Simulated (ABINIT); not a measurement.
Planning a run of ABINIT 10.8.3 on RbH (Fm-3m). The input:

```
acell 3*1.0 Angstrom
rprim 
  -0.000000000000 3.018500000000 3.018500000000
  3.018500000000 -0.000000000000 3.018500000000
  3.018500000000 3.018500000000 0.000000000000
ntypat 2
znucl 37 1
natom 2
typat 1 2
xred 
  0.000000000000 0.000000000000 0.000000000000
  0.500000000000 0.500000000000 0.500000000000
pp_dirpath "pseudos"
pseudos "Rb.upf, H.upf"
ecut 31
ngkpt 4 4 4
nshiftk 1
shiftk 0 0 0
kptopt 1
chksymbreak 0
istwfk *1
occopt 1
irdwfk 1
optdriver 4
nband 36
gwcalctyp 28
ecutsigx 31
symsigma 0
nkptgw 8
kptgw 
  0.0000000000 0.0000000000 0.0000000000
  0.2500000000 0.0000000000 0.0000000000
  0.5000000000 0.0000000000 0.0000000000
  0.2500000000 0.2500000000 0.0000000000
  0.5000000000 0.2500000000 0.0000000000
  -0.2500000000 0.2500000000 0.0000000000
  0.5000000000 0.5000000000 0.0000000000
  -0.2500000000 0.5000000000 0.2500000000
bdgw 
  1 11
  1 11
  1 11
  1 11
  1 11
  1 11
  1 11
  1 11
ecuteps 3.2
irdscr 1
ppmodel 1
irdqps 1
rhoqpmix 0.3
indata_prefix "in"
outdata_prefix "out"
tmpdata_prefix "tmp"
```

The database entry behind the starting cell differs from later determinations by our own check (0.1 to 0.3 % short, probably kX units), so it need not match the best structure at ambient conditions.

```sh
OMP_NUM_THREADS=1 mpirun -n 4 abinit run.abi > log
```

**Question.** How long will it take on 4 MPI ranks of Intel Xeon Platinum 8488C (Sapphire Rapids), shared host, and how much memory?

It took 33 s; on shared hardware allow 17 s to 67 s. Peak host memory was 1.1 GiB.

[Paths, hosts, dates, memory and timing lines, banners, echoed tables and standing remarks are left out of the program output.]

[Logs are printed without paths, hosts, clocks, repeated set-up lines and the standing remarks that a program may print on its own settings, such as how far it seeks lower states.]

[Runs of the session that timed out or met a known fault of the program may be left out.]

[Hosts, paths, dates, database ids (printed as entryN), source tags and the programs' standing remarks are cut or masked in the printed files.]

[G0W0 gaps are taken among the corrected bands and points alone; a level outside them can change the order at an edge.]

[Where the unnamed code stands beside ABINIT at settings called matched, ABINIT's density can come from a denser mesh and the files from another edition; pairs whose starting gaps differed by over 0.03 eV were left out, so agreement reads better than it is.]
